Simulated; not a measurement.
# Si2Ni (Fm-3m): free strain along [111] against strain, fitted and tested on a withheld row

System: Si2Ni (Fm-3m), 2 Si and 1 Ni in the cell. From the study “Si2Ni (Fm-3m): modes against biaxial strain in the (111) plane”.

Method: DFT PBEsol, scalar-relativistic, plane waves, PAW; PAW set soft_1. Settings shared by all rows: cutoff 420 eV. The runs are without spin polarisation, although Ni often carries a moment. The PAW files were made for PBE; the program adapts parts of them to the functional of the run, but their partial waves stay those of PBE, an approximation that was not tested in this session. Only the zone centre was solved, so an instability at another wavevector cannot show here.

Stress is positive in compression; energies are extrapolated to zero smearing, and E0 is that at rest; the edges not held and the atoms are relaxed in each cell; all runs use 16×16×16 k points and Methfessel-Paxton smearing of 0.2 eV.

The table, with one value held back:

```
strain (%)  free strain along [111] (%)
        -4                            ?
        -3                        2.812
        -2                        1.740
        -1                        0.804
         0                        0.000
         1                       -0.750
         2                       -1.442
         3                       -2.040
         4                       -2.659
```

Q: Fit the rows given and predict the free strain along [111] at strain = -4 %.

**Law.** A free edge answers a strain in proportion at first, so a cubic holds the ratio and its change. In symbols, y = c0 + c1 x + c2 x² + c3 x³, both in %, with free strain along [111] in %.

**Fit.** Least squares on 8 rows gives c0 = -0.014556, c1 = -0.77778, c2 = 0.043701 and c3 = -0.0035985.

```
strain (%)  computed      fit  computed − fit
        -3     2.812   2.8093          0.0027
        -2     1.740   1.7446         -0.0046
        -1     0.804   0.8105         -0.0065
         0     0.000  -0.0146          0.0146
         1    -0.750  -0.7522          0.0022
         2    -1.442  -1.4241         -0.0179
         3    -2.040  -2.0517          0.0117
         4    -2.659  -2.6568         -0.0022
```

At zero strain the ratio is −c1 = 0.778, the biaxial relaxation ratio of this plane.

**Prediction.** At strain = -4 % the law predicts 4.0261 %. The computed value is 3.976 %, 0.0501 below the prediction (1.2 % of it). The row lies beyond the fitted rows, so this is an extrapolation. The miss is 5.2 times the rms residual of the fit, 0.0097.

Wall times in the study that this comes from, which may hold more runs than are used here (PBEsol, Si2Ni, 3 atoms, cutoff 420 eV), all on 4 threads of Intel Xeon at 2.50GHz (Skylake/Cascade Lake), shared host:

| run | k-mesh | runs | wall time |
| --- | --- | --- | --- |
| cell relaxation | 14×14×14 | 1 | 40 s |
| cell relaxation | 16×16×16 | 9 | 47 to 64 s each |
| DFPT phonons | 16×16×16 | 9 | 1.7 to 2.9 min each |

[Logs are printed without paths, hosts, clocks, repeated set-up lines and the standing remarks that a program may print on its own settings, such as how far it seeks lower states.]

[Hosts, paths, dates, database ids (printed as entryN), source tags and the programs' standing remarks are cut or masked in the printed files.]
